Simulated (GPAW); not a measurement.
```cif
data_camg2bi2
_symmetry_space_group_name_H-M 'P-3m1'
_symmetry_Int_Tables_number 164
_cell_length_a 4.7300
_cell_length_b 4.7300
_cell_length_c 7.6800
_cell_angle_alpha 90.000
_cell_angle_beta 90.000
_cell_angle_gamma 120.000
_cell_volume 148.80
loop_
_atom_site_label
_atom_site_type_symbol
_atom_site_symmetry_multiplicity
_atom_site_Wyckoff_symbol
_atom_site_fract_x
_atom_site_fract_y
_atom_site_fract_z
_atom_site_occupancy
Ca1 Ca 1 a 0.00000 0.00000 0.00000 1
Mg1 Mg 2 d 0.33333 0.66667 0.62990 1
Bi1 Bi 2 d 0.33333 0.66667 0.24220 1
_calc_subject 'A GW chain in GPAW: CaMg2Bi2 (P-3m1)'
_calc_method 'DFT, LDA, plane waves, PAW (and 1 further level or step)'
_calc_program 'GPAW 26.7.0'
_calc_settings_of_one_run 'cutoff 450 eV, GPAW PAW setups 1.2.1 data release, 3×3×2 k-mesh, nbands 251'
_calc_cost '3 runs, 87 s in all on 4 MPI ranks of AMD EPYC 9R14 (Zen 4), shared host (the runs of this entry)'
_calc_notes 'The cell and positions come from the Crystallography Open Database and are kept as given unless a step says otherwise. Limits: no spin-orbit coupling. Bands and cutoff are finite, so the gap is not at the basis limit. The miss can reach some tenths of an eV and take either sign; the mesh is an error of its own. The 3×3×2 mesh is coarse for this cell, which bears on the long-range parts of exchange and screening.'
_calc_lda_gap '0.53 eV, direct'
_calc_g0w0_gap_on_the_mesh '1.11 eV'
_calc_gw_settings '3×3×2 mesh, 112 bands, screening to 48 eV, Godby-Needs plasmon pole'
_calc_known_limits 'not at the basis limit; no spin-orbit coupling; coarse k mesh'
```

[Paths, hosts, dates, memory and timing lines, banners, echoed tables and standing remarks are left out of the program output.]

[Logs are printed without paths, hosts, clocks, repeated set-up lines and the standing remarks that a program may print on its own settings, such as how far it seeks lower states.]

[Runs of the session that timed out or met a known fault of the program may be left out.]

[Hosts, paths, dates, database ids (printed as entryN), source tags and the programs' standing remarks are cut or masked in the printed files.]
